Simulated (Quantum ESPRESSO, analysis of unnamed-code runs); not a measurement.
# AlAs (F-43m):H_i (+1), modes by finite differences (Quantum ESPRESSO)

Aim: the highest vibrational modes at H_i in AlAs (F-43m), charge +1, from forces under small displacements. Model: a cell of 54 host atoms with 1 H put in.

Calculated with Quantum ESPRESSO 7.5; Quantum ESPRESSO plane-wave DFT, PBE, GBRV 1.5 PBE potentials; relaxation and finite-displacement force constants of a defect supercell.

### 1. Set-up

The cell holds 55 atoms: 27 Al, 27 As and 1 H. Its edges and angles: a = 12.163 Å, b = 12.163 Å, c = 12.163 Å, α = 60.0°, β = 60.0°, γ = 60.0°. It derives from AlAs. Nearest the centre at fractional (0.375, 0.375, 0.542): H55 at 0.03 Å, Al29 at 1.23 Å, As28 at 1.24 Å, Al33 at 3.10 Å, Al27 at 3.11 Å, As12 at 3.12 Å, Al45 at 3.13 Å, As30 at 3.13 Å. The cell carries charge +1.

The host's cell was relaxed beforehand at this level; the supercell's shortest repeat is 12.2 Å, and it is sampled at the zone centre.

### 2. Relaxation

Harmonic modes want a structure without forces; the start is slightly displaced and has no symmetry.

Contents of pw.in:

```
&CONTROL
  calculation = 'relax'
  prefix = 'pwscf'
  outdir = './tmp'
  pseudo_dir = './pseudo'
  tprnfor = .true.
  disk_io = 'low'
  nstep = 90
  forc_conv_thr = 0.00047
  etot_conv_thr = 0.0001
/
&SYSTEM
  ibrav = 0
  A = 12.16315497
  nat = 55
  ntyp = 3
  ecutwfc = 45
  ecutrho = 360
  nbnd = 116
  occupations = 'smearing'
  smearing = 'fd'
  degauss = 0.00073499
  tot_charge = 1
  nosym = .true.
/
&ELECTRONS
  conv_thr = 6d-08
  electron_maxstep = 100
  mixing_beta = 0.5
/
&IONS
  ion_dynamics = 'bfgs'
/
ATOMIC_SPECIES
Al    26.9815 al_pbe_v1.uspp.F.UPF
As    74.9216 as_pbe_v1.uspp.F.UPF
H      1.0080 h_pbe_v1.4.uspp.F.UPF
CELL_PARAMETERS alat
   0.0000000000    0.7071067814    0.7071067814
   0.7071067814    0.0000000000    0.7071067814
   0.7071067814    0.7071067814    0.0000000000
ATOMIC_POSITIONS alat
Al     0.0000015171    0.0003684228   -0.0003380758
As     0.1167528233    0.1172904154    0.1166281993
Al     0.2357764315    0.2373550577   -0.0006070052
As     0.3527882008    0.3541574799    0.1182912549
Al     0.4715345212    0.4702570373   -0.0000360743
As     0.5901131217    0.5875979218    0.1172867835
Al     0.2333576105   -0.0015903001    0.2334309726
As     0.3532634686    0.1162880738    0.3538879227
Al     0.4715978315    0.2354717311    0.2325985102
As     0.5885913175    0.3534935777    0.3536931270
Al     0.7052197680    0.4708153400    0.2344955188
As     0.8239604271    0.5905639860    0.3525575125
Al     0.4713644141    0.0010906585    0.4706848058
As     0.5891178966    0.1179873582    0.5893343089
Al     0.7055960025    0.2357961591    0.4730802663
As     0.8230499222    0.3546132095    0.5894028424
Al     0.9420179596    0.4738714999    0.4723445645
As     1.0591811698    0.5893475470    0.5899668436
Al    -0.0002328123    0.2365444477    0.2356202291
As     0.1186740017    0.3553274237    0.3527201419
Al     0.2359527776    0.4708331549    0.2358592120
As     0.3520893036    0.5885412375    0.3533114354
Al     0.4725129059    0.7085191065    0.2340700427
As     0.5882756722    0.8257556940    0.3510962735
Al     0.2351310642    0.2355822830    0.4729547128
As     0.3544035861    0.3531498604    0.5888011113
Al     0.4710959718    0.4732833871    0.4708766666
As     0.5888811426    0.5896904755    0.5891067131
Al     0.7068634840    0.7057328774    0.4713903123
As     0.8244108727    0.8263960185    0.5900610612
Al     0.4713747462    0.2365265298    0.7066876431
As     0.5905531677    0.3535467318    0.8256773578
Al     0.7055148096    0.4718320581    0.7050248329
As     0.8224478775    0.5888801603    0.8238480915
Al     0.9430113571    0.7098750886    0.7060810732
As     1.0598907044    0.8252112224    0.8255659117
Al    -0.0002175497    0.4711505609    0.4722708212
As     0.1184922973    0.5879808883    0.5891580021
Al     0.2357457773    0.7058063565    0.4717249630
As     0.3524953307    0.8261566960    0.5894933517
Al     0.4715146566    0.9420801663    0.4712582474
As     0.5867919652    1.0592648834    0.5897031170
Al     0.2330772421    0.4724485862    0.7049534382
As     0.3544866253    0.5882129566    0.8259185888
Al     0.4715660142    0.7052115063    0.7086472724
As     0.5910336115    0.8248767588    0.8246201091
Al     0.7069096282    0.9416064521    0.7084615944
As     0.8242883995    1.0605970424    0.8239795926
Al     0.4706324271    0.4698287885    0.9443593008
As     0.5890656253    0.5904468572    1.0606766044
Al     0.7062504202    0.7067039024    0.9421181466
As     0.8249677270    0.8244951203    1.0602902988
Al     0.9411089385    0.9418140131    0.9448488796
As     1.0598323853    1.0593602292    1.0610761739
H      0.6499169460    0.6463883017    0.5300729301
K_POINTS gamma
```

Started as:

```bash
> OMP_NUM_THREADS=1 mpirun -n 4 pw.x -in pw.in > pw.out
```

Output:

```text
[shortened: banners, details of potentials and solvers, and blank lines are left out]
     gamma-point specific algorithms are used
     bravais-lattice index     =            0
     lattice parameter (alat)  =      22.9850  a.u.
     unit-cell volume          =    8586.5820 (a.u.)^3
     number of atoms/cell      =           55
     number of atomic types    =            3
     number of electrons       =       216.00
     number of Kohn-Sham states=          116
     kinetic-energy cutoff     =      45.0000  Ry
     charge density cutoff     =     360.0000  Ry
     scf convergence threshold =      6.0E-08
     mixing beta               =       0.5000
     number of iterations used =            8  plain     mixing
     energy convergence thresh.=      1.0E-04
     force convergence thresh. =      4.7E-04
     Exchange-correlation=  SLA  PW   PBX  PBC
                           (   1   4   3   4   0   0   0)
     nstep                     =           90
     crystal axes: (cart. coord. in units of alat)
               a(1) = (   0.000000   0.707107   0.707107 )
               a(2) = (   0.707107   0.000000   0.707107 )
               a(3) = (   0.707107   0.707107   0.000000 )
     PseudoPot. # 1 for Al read from file:
     al_pbe_v1.uspp.F.UPF
     Pseudo is Ultrasoft + core correction, Zval =  3.0
[...]
PseudoPot. # 2 for As read from file:
     as_pbe_v1.uspp.F.UPF
     Pseudo is Ultrasoft + core correction, Zval =  5.0
[...]
PseudoPot. # 3 for H  read from file:
     h_pbe_v1.4.uspp.F.UPF
     Pseudo is Ultrasoft, Zval =  1.0
     atomic species   valence    mass     pseudopotential
     Al                3.00    26.98150     Al( 1.00)
     As                5.00    74.92160     As( 1.00)
     H                 1.00     1.00800     H ( 1.00)
     No symmetry found
     site n.     atom                  positions (alat units)
         1        Al     tau(   1) = (   0.0000015   0.0003684  -0.0003381  )
         2        As     tau(   2) = (   0.1167528   0.1172904   0.1166282  )
         3        Al     tau(   3) = (   0.2357764   0.2373551  -0.0006070  )
         4        As     tau(   4) = (   0.3527882   0.3541575   0.1182913  )
[...]
number of k points=     1  Fermi-Dirac smearing, width (Ry)=  0.0007
                       cart. coord. in units 2pi/alat
        k(    1) = (   0.0000000   0.0000000   0.0000000), wk =   2.0000000
     Dense  grid:   495468 G-vectors     FFT dimensions: ( 144, 144, 144)
     Smooth grid:   174791 G-vectors     FFT dimensions: ( 100, 100, 100)
     starting charge     216.9268, renormalised to     216.0000
     Self-consistent Calculation
     iteration #  1     ecut=    45.00 Ry     beta= 0.50
     total energy              =   -1270.32852789 Ry
     estimated scf accuracy    <       2.42899056 Ry
     iteration #  2     ecut=    45.00 Ry     beta= 0.50
     total energy              =   -1270.66773954 Ry
     estimated scf accuracy    <       0.31172815 Ry
     iteration #  3     ecut=    45.00 Ry     beta= 0.50
     total energy              =   -1270.68934604 Ry
     estimated scf accuracy    <       0.10122854 Ry
[...]
c_bands:  4 eigenvalues not converged
[...]
[... 147 further cycles ...]
[...]
estimated scf accuracy    <       0.00000029 Ry
     iteration #  4     ecut=    45.00 Ry     beta= 0.50
     total energy              =   -1271.02287514 Ry
     estimated scf accuracy    <       0.00000002 Ry
     iteration #  5     ecut=    45.00 Ry     beta= 0.50
     total energy              =   -1271.02287514 Ry
     estimated scf accuracy    <          3.9E-09 Ry
     iteration #  6     ecut=    45.00 Ry     beta= 0.50
     End of self-consistent calculation
          k = 0.0000 0.0000 0.0000 ( 21948 PWs)   bands (ev):
    -7.1699  -6.7080  -6.2144  -6.1636  -6.1626  -6.1133  -6.1131  -6.1129
    -6.0834  -5.9214  -5.8246  -5.8236  -5.8047  -5.7867  -5.7864  -5.4829
    -5.3589  -5.3583  -5.2849  -5.2747  -5.2741  -5.2678  -5.2559  -5.2555
    -5.2411  -5.2409  -5.2388  -1.3447  -0.4923  -0.4908  -0.4626  -0.3929
[...]
the Fermi energy is     5.0015 ev
!    total energy              =   -1271.02287515 Ry
     estimated scf accuracy    <          4.6E-10 Ry
     smearing contrib. (-TS)   =       0.00000000 Ry
     internal energy E=F+TS    =   -1271.02287515 Ry
     The total energy is F=E-TS. E is the sum of the following terms:
     one-electron contribution =      99.40090847 Ry
     hartree contribution      =      47.55967483 Ry
     xc contribution           =    -969.02235404 Ry
     ewald contribution        =    -448.96110440 Ry
     convergence has been achieved in   6 iterations
     Forces acting on atoms (cartesian axes, Ry/au):
     atom    1 type  1   force =     0.00006004    0.00014471   -0.00016229
     atom    2 type  2   force =     0.00012908    0.00027550    0.00009015
     atom    3 type  1   force =     0.00001937    0.00013829    0.00022017
     atom    4 type  2   force =     0.00018983    0.00021378   -0.00010771
[...]
Total force =     0.002260     Total SCF correction =     0.000035
     Energy error            =      9.4E-06 Ry
     Gradient error          =      5.7E-04 Ry/Bohr
     number of scf cycles    =  21
     number of bfgs steps    =  20
     energy             old  =   -1271.0228657389 Ry
     energy             new  =   -1271.0228751457 Ry
     CASE: energy            _new < energy            _old
     new trust radius        =       0.0040988985 bohr
     new conv_thr            =       0.0000000006 Ry
ATOMIC_POSITIONS (alat)
Al               0.0002261963        0.0006502542       -0.0012421011
As               0.1181863797        0.1186031879        0.1163602440
Al               0.2361200458        0.2365004413       -0.0010060010
As               0.3534923413        0.3540499863        0.1170720780
[...]
Self-consistent Calculation
     iteration #  1     ecut=    45.00 Ry     beta= 0.50
     total energy              =   -1271.02288333 Ry
     estimated scf accuracy    <       0.00000430 Ry
     iteration #  2     ecut=    45.00 Ry     beta= 0.50
     total energy              =   -1271.02288367 Ry
     estimated scf accuracy    <       0.00000084 Ry
     iteration #  3     ecut=    45.00 Ry     beta= 0.50
     total energy              =   -1271.02288378 Ry
     estimated scf accuracy    <       0.00000025 Ry
     iteration #  4     ecut=    45.00 Ry     beta= 0.50
     total energy              =   -1271.02288381 Ry
     estimated scf accuracy    <       0.00000002 Ry
     iteration #  5     ecut=    45.00 Ry     beta= 0.50
     total energy              =   -1271.02288382 Ry
     estimated scf accuracy    <          2.9E-09 Ry
     iteration #  6     ecut=    45.00 Ry     beta= 0.50
     End of self-consistent calculation
          k = 0.0000 0.0000 0.0000 ( 21948 PWs)   bands (ev):
    -7.1695  -6.7079  -6.2140  -6.1634  -6.1625  -6.1132  -6.1131  -6.1129
    -6.0842  -5.9218  -5.8242  -5.8232  -5.8051  -5.7869  -5.7866  -5.4833
    -5.3585  -5.3580  -5.2843  -5.2751  -5.2744  -5.2684  -5.2560  -5.2557
    -5.2415  -5.2413  -5.2393  -1.3413  -0.4919  -0.4903  -0.4632  -0.3932
[...]
the Fermi energy is     5.0016 ev
!    total energy              =   -1271.02288382 Ry
     estimated scf accuracy    <          3.5E-10 Ry
     smearing contrib. (-TS)   =       0.00000000 Ry
     internal energy E=F+TS    =   -1271.02288382 Ry
     The total energy is F=E-TS. E is the sum of the following terms:
     one-electron contribution =      99.39908019 Ry
     hartree contribution      =      47.56064406 Ry
     xc contribution           =    -969.02258080 Ry
     ewald contribution        =    -448.96002726 Ry
     convergence has been achieved in   6 iterations
     Forces acting on atoms (cartesian axes, Ry/au):
     atom    1 type  1   force =     0.00006069    0.00023157   -0.00009855
     atom    2 type  2   force =     0.00009664    0.00015781    0.00002147
     atom    3 type  1   force =     0.00003246    0.00010043   -0.00000634
     atom    4 type  2   force =     0.00011531    0.00014949   -0.00004991
[...]
Total force =     0.002113     Total SCF correction =     0.000031
     Energy error            =      8.7E-06 Ry
     Gradient error          =      4.3E-04 Ry/Bohr
     bfgs converged in  22 scf cycles and  21 bfgs steps
     (criteria: energy <  1.0E-04 Ry, force <  4.7E-04 Ry/Bohr)
     End of BFGS Geometry Optimization
     Final energy             =   -1271.0228838168 Ry
Begin final coordinates
ATOMIC_POSITIONS (alat)
Al               0.0002261963        0.0006502542       -0.0012421011
As               0.1181863797        0.1186031879        0.1163602440
Al               0.2361200458        0.2365004413       -0.0010060010
As               0.3534923413        0.3540499863        0.1170720780
[...]
End final coordinates
   JOB DONE.
```

Elapsed: 14 min, on 4 MPI ranks of Arm Neoverse V1, shared host; peak memory 2.7 GiB; 57 min of CPU time.

Step by step:

| step | energy less that of the first step (eV) |
| --- | --- |
| 0 | 0.0000 |
| 1 | -3.4282 |
| 2 | -3.9406 |
| 3 | -4.2025 |
| 4 | -4.2569 |
| 5 | -4.2795 |
| 6 | -4.2891 |
| 7 | -4.2929 |
| 8 | -4.2954 |
| 9 | -4.2971 |
| 10 | -4.2987 |
| 11 | -4.3002 |
| 12 | -4.3015 |
| 13 | -4.3028 |
| 14 | -4.3038 |
| 15 | -4.3046 |
| 16 | -4.3051 |
| 17 | -4.3053 |
| 18 | -4.3055 |
| 19 | -4.3056 |
| 20 | -4.3057 |
| 21 | -4.3058 |

The atoms that moved most (Å):

| atom | dx | dy | dz | length |
| --- | --- | --- | --- | --- |
| Al29 | 0.282 | 0.304 | -0.289 | 0.505 |
| As28 | -0.259 | -0.272 | 0.262 | 0.458 |
| Al33 | 0.061 | -0.102 | 0.122 | 0.170 |
| Al27 | -0.092 | -0.115 | -0.046 | 0.155 |
| H55 | -0.079 | -0.085 | 0.091 | 0.147 |
| Al45 | -0.096 | 0.073 | 0.067 | 0.138 |
| As12 | 0.046 | -0.032 | -0.031 | 0.064 |
| As32 | -0.049 | -0.033 | 0.023 | 0.064 |

From the first step to the last the energy fell by 4.306 eV, and the largest move was 0.51 Å (Al29).

### 3. Displaced atoms

Forces at +u and −u give one row of force constants by a central difference; the threshold is tighter, since small differences of forces are read.

8 atoms, the light atom and those nearest to it (As12, Al27, As28, Al29, As30, Al33, Al45 and H55) are moved by ±0.015 Å along x, y and z, one at a time: 48 runs. The first:

Contents of pw.in:

```
&CONTROL
  calculation = 'scf'
  prefix = 'pwscf'
  outdir = './tmp'
  pseudo_dir = './pseudo'
  tprnfor = .true.
  disk_io = 'low'
/
&SYSTEM
  ibrav = 0
  A = 12.16315497
  nat = 55
  ntyp = 3
  ecutwfc = 45
  ecutrho = 360
  nbnd = 116
  occupations = 'smearing'
  smearing = 'fd'
  degauss = 0.00073499
  tot_charge = 1
  nosym = .true.
/
&ELECTRONS
  conv_thr = 1d-09
  electron_maxstep = 100
  mixing_beta = 0.5
  startingpot = 'file'
  startingwfc = 'file'
/
ATOMIC_SPECIES
Al    26.9815 al_pbe_v1.uspp.F.UPF
As    74.9216 as_pbe_v1.uspp.F.UPF
H      1.0080 h_pbe_v1.4.uspp.F.UPF
CELL_PARAMETERS alat
   0.0000000000    0.7071067814    0.7071067814
   0.7071067814    0.0000000000    0.7071067814
   0.7071067814    0.7071067814    0.0000000000
ATOMIC_POSITIONS alat
Al     0.0002261963    0.0006502542   -0.0012421011
As     0.1181863797    0.1186031879    0.1163602440
[... 9 atom lines left out ...]
As     0.8289796073    0.5878959271    0.3499834909
[... 11 atom lines left out ...]
As     0.5871126831    0.8281779621    0.3503445723
[... 3 atom lines left out ...]
As     0.5676171510    0.5673426738    0.6106714330
Al     0.7300635371    0.7307166675    0.4476431815
As     0.8276533233    0.8282804103    0.5904728447
[... 24 atom lines left out ...]
H      0.6434307539    0.6393855419    0.5375241600
K_POINTS gamma
```

Output:

```text
[shortened: banners, details of potentials and solvers, and blank lines are left out]
[banner, memory and clock lines left out]
     gamma-point specific algorithms are used
     bravais-lattice index     =            0
     lattice parameter (alat)  =      22.9850  a.u.
     unit-cell volume          =    8586.5820 (a.u.)^3
     number of atoms/cell      =           55
     number of atomic types    =            3
     number of electrons       =       216.00
     number of Kohn-Sham states=          116
     kinetic-energy cutoff     =      45.0000  Ry
     charge density cutoff     =     360.0000  Ry
     scf convergence threshold =      1.0E-09
     mixing beta               =       0.5000
     number of iterations used =            8  plain     mixing
     Exchange-correlation=  SLA  PW   PBX  PBC
                           (   1   4   3   4   0   0   0)
     crystal axes: (cart. coord. in units of alat)
               a(1) = (   0.000000   0.707107   0.707107 )
[...]
The initial density is read from file :
     ./tmp/pwscf.save/charge-density
     Self-consistent Calculation
     iteration #  1     ecut=    45.00 Ry     beta= 0.50
     total energy              =   -1271.02090310 Ry
     estimated scf accuracy    <       0.00569324 Ry
     iteration #  2     ecut=    45.00 Ry     beta= 0.50
[...]
total energy              =   -1271.02280552 Ry
     estimated scf accuracy    <          6.9E-09 Ry
     iteration #  9     ecut=    45.00 Ry     beta= 0.50
[...]
k = 0.0000 0.0000 0.0000 ( 21948 PWs)   bands (ev):
    -7.1699  -6.7091  -6.2135  -6.1644  -6.1630  -6.1132  -6.1129  -6.1123
[...]
the Fermi energy is     5.0018 ev
!    total energy              =   -1271.02280552 Ry
     estimated scf accuracy    <          9.8E-10 Ry
[...]
convergence has been achieved in   9 iterations
     Forces acting on atoms (cartesian axes, Ry/au):
     atom    1 type  1   force =     0.00009625    0.00025750   -0.00012818
[...]
Total force =     0.006808     Total SCF correction =     0.000045
```

Elapsed: 42 s, on 4 MPI ranks; peak memory 2.7 GiB; 2.8 min of CPU time.

Force on H55 when it is itself moved (eV/Å):

| move | Fx | Fy | Fz |
| --- | --- | --- | --- |
| −x | 0.0844 | 0.0798 | -0.0801 |
| +x | -0.0818 | -0.0716 | 0.0728 |
| −y | 0.0776 | 0.0810 | -0.0775 |
| +y | -0.0738 | -0.0749 | 0.0706 |
| −z | -0.0745 | -0.0701 | 0.0767 |
| +z | 0.0784 | 0.0780 | -0.0821 |

The 48 runs took 34 min together.

### 4. The modes

The force constants among the moved atoms are symmetrised, corrected on the diagonal by the sum over all atoms, weighted by the masses and diagonalised.

Frequencies (cm⁻¹): 103, 105, 115, 117, 162, 172, 183, 183, 196, 221, 248, 254, 303, 304, 308, 325, 328, 329, 340, 354, 363, 385, 392, 2048.

The highest, neighbours within 1.3 cm⁻¹ together:

| mode (cm⁻¹) | modes | mostly on | share |
| --- | --- | --- | --- |
| 2048 | 1 | H55 | 0.99 |
| 392 | 1 | 3 Al atoms | 0.69 |
| 385 | 1 | 4 Al atoms | 0.63 |
| 363 | 1 | 3 Al atoms | 0.72 |
| 354 | 1 | 4 Al atoms | 0.85 |
| 340 | 1 | 3 Al atoms | 0.98 |
| 329 | 2 | 3 Al atoms | 0.96 |
| 325 | 1 | 3 Al atoms | 0.97 |

With one mass changed (modes that lie mostly on that atom and can be followed):

| atom | new mass (u) | mode (cm⁻¹) | with the new mass (cm⁻¹) | old over new |
| --- | --- | --- | --- | --- |
| H55 | 2.014 | 2048 | 1455 | 1.407 |

### 5. Summary of results

```json
{"atoms displaced": "8", "highest modes": "2048, 392, 385, 363 cm⁻¹", "highest mode lies on": "H55, share 0.99"}
```

What this shows: The highest mode lies at 2048 cm⁻¹, with a share of 0.99 on H55. In the relaxed cell the nearest neighbours of H55 are As28 at 1.55 Å, Al29 at 1.88 Å and Al33 at 3.15 Å. A mass of 2.01 u on H55 moves the 2048 cm⁻¹ mode to 1455 cm⁻¹, a ratio of 1.407 against 1.414 for the atom alone on a fixed wall. The host's spectrum isn't part of this session; modes inside it are discrete here only because the other atoms are held. The runs told in this session's steps took 48 min of wall time together, on 4 MPI ranks. Limits: harmonic modes at zero temperature, one cell at the zone centre, and PBE's own bond lengths, which move frequencies by a few per cent; hydrogen in a bridge or a short hydrogen bond is strongly anharmonic, and modes on the outer displaced atoms depend on the cut.

[Logs are printed without paths, hosts, clocks, repeated set-up lines and the standing remarks that a program may print on its own settings, such as how far it seeks lower states.]

[Hosts, paths, dates, database ids (printed as entryN), source tags and the programs' standing remarks are cut or masked in the printed files.]
